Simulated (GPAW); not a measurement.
Planning a run of GPAW 26.7.0 on ZnCl2. The input:

```python
import json
import numpy as np
from gpaw.mpi import world
from gpaw.response.g0w0 import G0W0

gw = G0W0('full.gpw',
    filename='gw',
    kpts=[0, 1],
    bands=(11, 15),
    ecut=80.0,
    truncation='2D',
    integrate_gamma='sphere',
    q0_correction=True,
    frequencies={'type': 'nonlinear', 'domega0': 0.15, 'omega2': 15.0},
    eta=0.1,
    nblocksmax=True,
    ecut_extrapolation=True)
gw.calculate()
res = {mode: {k: v for k, v in r.items() if k != 'sigma_eskwn'}
       for mode, r in gw.all_results.items()}

if world.rank == 0:
    with open('result.json', 'w') as f:
        json.dump(res, f, default=lambda x: x.tolist())
```

The database entry behind the starting cell has ideal inner coordinates that were not refined, so it need not match the best structure at ambient conditions.

```sh
mpirun -n 4 gpaw python run.py
```

The stored states that it reads are on a 10×10×1 mesh. The cell holds 3 atoms: 1 Zn and 2 Cl. Its edges and angles: a = 3.700 Å, b = 3.700 Å, c = 13.700 Å, α = 90.0°, β = 90.0°, γ = 90.0°. It derives from ZnCl2. Vacuum lies along c.

Q: How long will it take on 4 MPI ranks of Arm Neoverse V1, shared host, and how much memory?

It took 31 min; on shared hardware allow 16 min to 62 min. Peak host memory was 3.2 GiB.

The screening grows as filled bands × empty bands × pairs of k points, times the square of the screening basis for the matrix.

[Paths, hosts, dates, memory and timing lines, banners, echoed tables and standing remarks are left out of the program output.]

[Logs are printed without paths, hosts, clocks, repeated set-up lines and the standing remarks that a program may print on its own settings, such as how far it seeks lower states.]

[Runs of the session that timed out or met a known fault of the program may be left out.]

[Hosts, paths, dates, database ids (printed as entryN), source tags and the programs' standing remarks are cut or masked in the printed files.]
